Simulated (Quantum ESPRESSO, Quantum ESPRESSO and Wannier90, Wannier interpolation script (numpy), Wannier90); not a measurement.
**Pd: Hall response at cheaper and tighter settings**

Cheaper and tighter settings are run for Pd. Which results move, and what do they cost?

Method: PBE, plane waves, spinors with spin–orbit coupling; Wannier interpolation, in Quantum ESPRESSO and Wannier90.

In doubt: a PseudoDojo file used here is known to give poor structures and forces, which bears on pressures, cells, forces and phonons.

### 1. Starting point

The structure is cubic, space group Fm-3m (No. 225). Conventional cell: a = 3.893 Å, b = 3.893 Å, c = 3.893 Å, α = 90.00°, β = 90.00°, γ = 90.00°. Pd has 12 Pd at 2.75 Å nearest.

The cell is taken from the Crystallography Open Database. 

### 2. SCF on spinors, Quantum ESPRESSO

A spin Hall current needs spin–orbit coupling here, so the states are spinors from the start. The run fixes the density and the energy scale for the windows of the Wannier step.

Input file scf.in:

```
&control
  calculation = 'scf', prefix = 'w', outdir = './tmp', pseudo_dir = './pseudo'
/
&system
  ibrav = 0, nat = 1, ntyp = 1
  ecutwfc = 62
  occupations = 'smearing', smearing = 'fd', degauss = 0.003675
  nbnd = 29
  noncolin = .true., lspinorb = .true.
/
&electrons
  conv_thr = 1e-09, mixing_beta = 0.4, mixing_mode = 'plain', electron_maxstep = 100
/
CELL_PARAMETERS angstrom
 0.00000000 1.94650000 1.94650000
 1.94650000 0.00000000 1.94650000
 1.94650000 1.94650000 0.00000000
ATOMIC_SPECIES
 Pd 1.0 Pd.upf
ATOMIC_POSITIONS crystal
 Pd 0.00000000 0.00000000 0.00000000
K_POINTS automatic
 7 7 7 0 0 0
```

On the command line:

```
OMP_NUM_THREADS=1 mpirun -n 4 pw.x -nk 4 -in scf.in > scf.out
```

What it wrote:

```text
[excerpt: banner, timings and solver notes left out]
Program PWSCF v.7.5 starts
     bravais-lattice index     =            0
     lattice parameter (alat)  =       5.2020  a.u.
     unit-cell volume          =      99.5382 (a.u.)^3
     number of atoms/cell      =            1
     number of atomic types    =            1
     number of electrons       =        18.00
     number of Kohn-Sham states=           29
[...]
Called by electrons:
     Called by c_bands:
     Called by *egterg:
     Called by h_psi:
                                        0.00s GPU  (     181 calls)
     General routines
     Parallel routines
=------------------------------------------------------------------------------=
   JOB DONE.
=------------------------------------------------------------------------------=
=------------------------------------------------------------------------------=
   JOB DONE.
=------------------------------------------------------------------------------=
[key lines of the parts left out:]
!    total energy              =    -270.94880278 Ry
the Fermi energy is    19.9113 ev
convergence has been achieved in  10 iterations
```

Run time: 5.3 s. Hardware: 4 MPI ranks of Arm Neoverse V1, shared host; 21 s of CPU time.

Numbers from this step:

```
Fermi energy : 19.91 eV
```

The run, held to time reversal, converged; its Fermi energy lies at 19.91 eV on this program's zero.

### 3. States on the Wannier mesh

This interface needs every point of a uniform mesh, without symmetry, and many empty states for the outer window.

Input file nscf.in:

```
&control
  calculation = 'nscf', prefix = 'w', outdir = './tmp', pseudo_dir = './pseudo', verbosity = 'low'
/
&system
  ibrav = 0, nat = 1, ntyp = 1
  ecutwfc = 62
  occupations = 'smearing', smearing = 'fd', degauss = 0.003675
  nbnd = 46
  noncolin = .true., lspinorb = .true.
  nosym = .true., noinv = .true.
/
&electrons
  conv_thr = 1e-09, mixing_beta = 0.4, mixing_mode = 'plain', electron_maxstep = 100, diago_full_acc = .true.
/
CELL_PARAMETERS angstrom
 0.00000000 1.94650000 1.94650000
 1.94650000 0.00000000 1.94650000
 1.94650000 1.94650000 0.00000000
ATOMIC_SPECIES
 Pd 1.0 Pd.upf
ATOMIC_POSITIONS crystal
 Pd 0.00000000 0.00000000 0.00000000
K_POINTS crystal
125
 0.0000000000 0.0000000000 0.0000000000 0.00800000
 0.0000000000 0.0000000000 0.2000000000 0.00800000
 0.0000000000 0.0000000000 0.4000000000 0.00800000
 ... (the rest of the uniform mesh)
```

On the command line:

```
OMP_NUM_THREADS=1 mpirun -n 4 pw.x -nk 4 -in nscf.in > nscf.out
```

What it wrote:

```text
[excerpt: banner, timings and solver notes left out]
[banner, memory and clock lines left out]
     bravais-lattice index     =            0
     lattice parameter (alat)  =       5.2020  a.u.
     unit-cell volume          =      99.5382 (a.u.)^3
     number of atoms/cell      =            1
     number of atomic types    =            1
     number of electrons       =        18.00
     number of Kohn-Sham states=           46
     kinetic-energy cutoff     =      62.0000  Ry
     charge density cutoff     =     248.0000  Ry
[...]
Dense  grid:     6567 G-vectors     FFT dimensions: (  27,  27,  27)
     The potential is recalculated from file :
     ./tmp/w.save/charge-density
     Starting wfcs are   18 randomized atomic wfcs +   28 random wfcs
     Band Structure Calculation
     End of band structure calculation
     Number of k-points >= 100: set verbosity='high' to print the bands.
     the Fermi energy is    19.8369 ev
     (compare with:    19.9113 eV, computed in scf)
     XML data file, pseudopotentials, collected wavefunctions
                                        0.00s GPU  (     870 calls)
                                        0.00s GPU  (     870 calls)
```

It took 31 s on 4 MPI ranks.

### 4. Overlaps, projections and spin matrices

Overlaps between neighbouring points give spreads and the position operator; the spin matrices serve the spin current.

Input file pw2wan.in:

```
&inputpp
  outdir = './tmp', prefix = 'w', seedname = 'w'
  write_mmn = .true., write_amn = .true., write_spn = .true., spn_formatted = .true.
/
```

On the command line:

```
OMP_NUM_THREADS=1 mpirun -n 4 pw2wannier90.x -in pw2wan.in > pw2wannier90.out
```

What it wrote:

```text
[excerpt: banner, timings and solver notes left out]
[banner, memory and clock lines left out]
     Reading nscf_save data
     ./tmp/w.save/
     IMPORTANT: XC functional enforced from input :
     Exchange-correlation= PBE
                           (   1   4   3   4   0   0   0)
     Any further DFT definition will be discarded
     Please, verify this is what you really want
     Reading collected, re-writing distributed wavefunctions
      Spin CASE ( non-collinear )
  Wannier mode is: standalone
  -----------------
  *** Reading nnkp
  -----------------
[...]
0.000000    0.000000    0.000000  1  1  1    1.000000
[... cut ...]
  *** Compute  A projections
  Number of local k points =      125
  AMN calculated
  ---------------
  *** Compute  M
  ---------------
  Number of local k points =      125
  MMN calculated
  ------------------
  *** Compute  Spin
  ------------------
  Number of local k points =      125
  SPIN calculated
  *** Orbital terms are not computed
  *** SHC terms are not computed
  ----------------
  *** Write bands
  ----------------
  *** Plot info is not printed
  *** Parity info is not printed
  ------------
  *** Stop pp
  ------------
     Internal routines:
     Internal routines:
```

Wall time 11 s (4 MPI ranks).

### 5. Wannier90

The subspace is chosen for smoothness across the zone with the frozen states kept; with no localisation steps the functions are the projections of the trial orbitals on that subspace.

Input file w.win:

```
num_wann = 18
num_bands = 38
exclude_bands = 1-8
dis_win_max = 59.97
dis_froz_max = 21.91
dis_num_iter = 100
dis_conv_tol = 1e-7
dis_mix_ratio = 0.8
num_iter = 0
conv_tol = 1e-6
conv_window = 4
num_print_cycles = 50
guiding_centres = true
spinors = true
spn_formatted = true
write_u_matrices = true
begin projections
f=0.000000,0.000000,0.000000:s;p;d
end projections
begin unit_cell_cart
ang
 0.00000000 1.94650000 1.94650000
 1.94650000 0.00000000 1.94650000
 1.94650000 1.94650000 0.00000000
end unit_cell_cart
begin atoms_frac
Pd 0.00000000 0.00000000 0.00000000
end atoms_frac
mp_grid = 5 5 5
begin kpoints
 0.0000000000 0.0000000000 0.0000000000
 0.0000000000 0.0000000000 0.2000000000
 0.0000000000 0.0000000000 0.4000000000
 ... (the rest of the uniform mesh)
end kpoints
```

On the command line:

```
OMP_NUM_THREADS=1 mpirun -n 4 wannier90.x w > wannier90.out
```

What it wrote:

```text
[excerpt: banners, tables of k-points and intermediate centres left out]
                                    SYSTEM
                                    ------
                              Lattice Vectors (Ang)
                    a_1     0.000000   1.946500   1.946500
                    a_2     1.946500   0.000000   1.946500
                    a_3     1.946500   1.946500   0.000000
                   Unit Cell Volume:      14.75004  (Ang^3)
                        Reciprocal-Space Vectors (Ang^-1)
                    b_1    -1.613970   1.613970   1.613970
[...]
 All done: wannier90 exiting
```

Read from the output:

* gauge-invariant spread: 13.14 Å²
* diagonal spread: 3.47e-4 Å²
* off-diagonal spread: 9.849 Å²
* total spread: 22.99 Å²

Interpolated by postw90 (geninterp) along a path through the zone, the model misses the run's bands near the Fermi energy by 31 meV r.m.s. (300 meV at most).

### 6. Interpolation on dense meshes

The spin Berry curvature peaks sharply where spin–orbit coupling splits states near the Fermi energy, so the sum is repeated on finer meshes, and a temperature smooths the occupation step.

A script takes Wannier90's subspace and gauge as they are, with no iterations of its own, and reads the exact spin matrices. Pairs of states closer than 0.02 eV are damped in the spin and orbital sums (the key broadening serves the optics alone). Meshes are rounded to multiples of the Wannier mesh, and the results are averaged over the point group, which imposes its zeros and equalities. The key l_leaves_out drops the listed p shells from the orbital operator. 

Input file berry.in:

```
seed = w
model = wannier90
reduce_mesh = true
fermi_energy = 19.91130
temperature = 300
threads = 4
electrons = 10
meshes = 45 45 45  95 95 95  140 140 140
outer_window = 12.48 59.97
frozen_window = 12.48 21.91
l_leaves_out = 2  # p shells of the metals
broadening = 0.1
```

On the command line:

```
python berry.py berry.in
```

What it wrote:

```text
Wannier interpolation of Berry-phase quantities

 bands 38, functions 18, k-points 125 (5 5 5), neighbours 8
 states in the outer window: 30 to 34; frozen: 10 to 12
 subspace: Omega_I = 13.1401 A^2 [...]; least singular value of the projections 1.69e-01; [...]; share on the trial orbitals 0.9948
 total spread 22.9893 A^2
   n      centre (A)                     spread (A^2)
   1    0.0000    0.0000    0.0000     1.8875
   2    0.0000    0.0000    0.0000     1.8875
   3    0.0000    0.0000    0.0000     2.0502
   4    0.0000    0.0000    0.0000     2.0502
   5    0.0000    0.0000    0.0000     2.0502
   6    0.0000    0.0000    0.0000     2.0502
[...]
sums are averaged over 96 operations of the point group (48 with time reversal)
 Fermi level of the model for 10 electrons at 300 K: 19.8799 eV (-31 meV from the typed one)
 model ready after 3 s

 anomalous Hall conductivity at the Fermi level (S/cm)
   mesh            T = 0: yz          zx          xy    |  T: yz          zx          xy       seconds   points summed
   45   45   45          0.0         0.0         0.0  |         0.0         0.0         0.0      12.3     91125
   95   95   95          0.0         0.0         0.0  |         0.0         0.0         0.0       3.8     27500
  140  140  140          0.0         0.0         0.0  |         0.0         0.0         0.0      10.5     78000
 mesh 45 45 45: spin Hall z:xy x:yz y:zx    1240.1    1240.1    1240.1; orbital     421.9     421.9     421.9; Nernst   0.000   0.000   0.000
 mesh 95 95 95: spin Hall z:xy x:yz y:zx    1231.5    1231.5    1231.5; orbital     416.7     416.7     416.7; Nernst   0.000   0.000   0.000
 mesh 140 140 140: spin Hall z:xy x:yz y:zx    1230.9    1230.9    1230.9; orbital     416.4     416.4     416.4; Nernst   0.000   0.000   0.000
 largest part removed by the averaging on the shifted mesh 45 45 45 (noise of model and mesh): ahc 0, shc 5, ohc 13

 at the Fermi level, T = 300 K: states below 10.000, density of states 2.557 /eV a cell
[...]
plasma energies xx yy zz (eV):    7.430    7.430    7.430
[...]
spin Hall conductivity ((hbar/e) S/cm); rows current, columns field
   x         0.0        0.0        0.0
             0.0        0.0     1230.9
             0.0    -1230.9        0.0
   y         0.0        0.0    -1230.9
             0.0        0.0        0.0
          1230.9        0.0        0.0
   z         0.0     1230.9        0.0
         -1230.9        0.0        0.0
             0.0        0.0        0.0
 orbital (atom-centred) Hall conductivity ((hbar/e) S/cm); rows current, columns field
   x         0.0        0.0        0.0
             0.0        0.0      416.4
             0.0     -416.4        0.0
   y         0.0        0.0     -416.4
             0.0        0.0        0.0
           416.4        0.0        0.0
   z         0.0      416.4        0.0
          -416.4        0.0        0.0
             0.0        0.0        0.0
[...]
done after 30 s
```

Elapsed: 30 s, on 4 threads; peak memory 0.19 GiB; 1.9 min of CPU time.

Counting electrons on the dense mesh moves the Fermi energy by -31 meV from the typed one; the mesh and smearing of the self-consistent run and the miss of the model all enter. All sums of the script use the moved value.

The model follows the run's bands within 1.5 eV of the Fermi energy to 31 meV r.m.s. and 300 meV at worst, inside the 50 and 400 meV that were set as limits.

On the meshes from coarse to fine the spin Hall component z:xy at 300 K reads 1240, 1232 and 1231 (hbar/e) S/cm. The last step changes it by under 1 %, so at the Fermi energy the sum has settled for this model.

T = 300 K, mesh [140, 140, 140]. Spin Hall conductivity, z:xy = x:yz = y:zx against shift of the Fermi energy, zero at the neutral filling:

```
shift of the Fermi energy (eV)  spin Hall conductivity, z:xy = x:yz = y:zx ((hbar/e) S/cm)
                         -1.50                                                        -137
                         -1.40                                                        -131
                         -1.35                                                        -172
                         -1.25                                                        -230
                         -1.20                                                        -138
                         -1.10                                                        71.3
                         -1.00                                                         227
                         -0.95                                                         304
                         -0.85                                                         461
                         -0.75                                                         622
                         -0.70                                                         708
                         -0.60                                                         942
                         -0.55                                                        1088
                         -0.45                                                        1422
                         -0.35                                                        1710
                         -0.30                                                        1794
                         -0.20                                                        1779
                         -0.10                                                        1555
                         -0.05                                                        1400
                          0.00                                                        1231
                          0.05                                                        1069
                          0.10                                                         941
                          0.20                                                         724
                          0.30                                                         529
                          0.35                                                         447
                          0.45                                                         348
                          0.55                                                         306
                          0.60                                                         289
                          0.70                                                         262
                          0.75                                                         250
                          0.85                                                         229
                          0.95                                                         212
                          1.00                                                         204
                          1.10                                                         189
                          1.20                                                         176
                          1.25                                                         170
                          1.35                                                         159
                          1.40                                                         153
                          1.50                                                         144
```

### 7. SCF on spinors, Quantum ESPRESSO

The chain is run anew with the cutoff, the self-consistent mesh, the Wannier mesh and the top of the frozen window raised together, so their effects aren't told apart.

scf.in: that of step 2 with these lines changed.

```diff
@@ -5,3 +5,3 @@
   ibrav = 0, nat = 1, ntyp = 1
-  ecutwfc = 62
+  ecutwfc = 70
   occupations = 'smearing', smearing = 'fd', degauss = 0.003675
@@ -22,2 +22,2 @@
 K_POINTS automatic
- 7 7 7 0 0 0
+ 9 9 9 0 0 0
```

On the command line:

```
OMP_NUM_THREADS=1 mpirun -n 4 pw.x -nk 4 -in scf.in > scf.out
```

What it wrote:

```text
[excerpt: banner, timings and solver notes left out]
[banner, memory and clock lines left out]
     bravais-lattice index     =            0
     lattice parameter (alat)  =       5.2020  a.u.
     unit-cell volume          =      99.5382 (a.u.)^3
     number of atoms/cell      =            1
     number of atomic types    =            1
     number of electrons       =        18.00
     number of Kohn-Sham states=           29
[...]
The total energy is F=E-TS. E is the sum of the following terms:
     one-electron contribution =     -78.29233146 Ry
     hartree contribution      =      51.61817016 Ry
     xc contribution           =     -42.35744957 Ry
     ewald contribution        =    -201.92403443 Ry
     convergence has been achieved in   9 iterations
     XML data file, charge density, pseudopotentials, collected wavefunctions
                                        0.00s GPU  (     316 calls)
                                        0.00s GPU  (     316 calls)
[key lines of the parts left out:]
!    total energy              =    -270.95698578 Ry
the Fermi energy is    19.7953 ev
```

Run time: 8.6 s. Hardware: 4 MPI ranks; 34 s of CPU time.

Numbers from this step:

| Property | Result |
| --- | --- |
| Fermi energy | 19.80 eV |

The run, held to time reversal, converged; its Fermi energy lies at 19.80 eV on this program's zero.

Against the run before, the free energy moves by -111 meV an atom.

[end of part 1 of 2]

[Logs and program files are shortened in this print: banners, set-up blocks, solver, clock and traceback lines can be left out without a mark of their own.]

[Logs are printed without paths, hosts, clocks, repeated set-up lines and the standing remarks that a program may print on its own settings, such as how far it seeks lower states.]

[Hosts, paths, dates, database ids (printed as entryN), source tags and the programs' standing remarks are cut or masked in the printed files.]

[Where a cell is said to come from a database of computed structures, the database is the Materials Project.]

[Lattice constants of own cells that a recipe calls measured were typed without a cited source.]
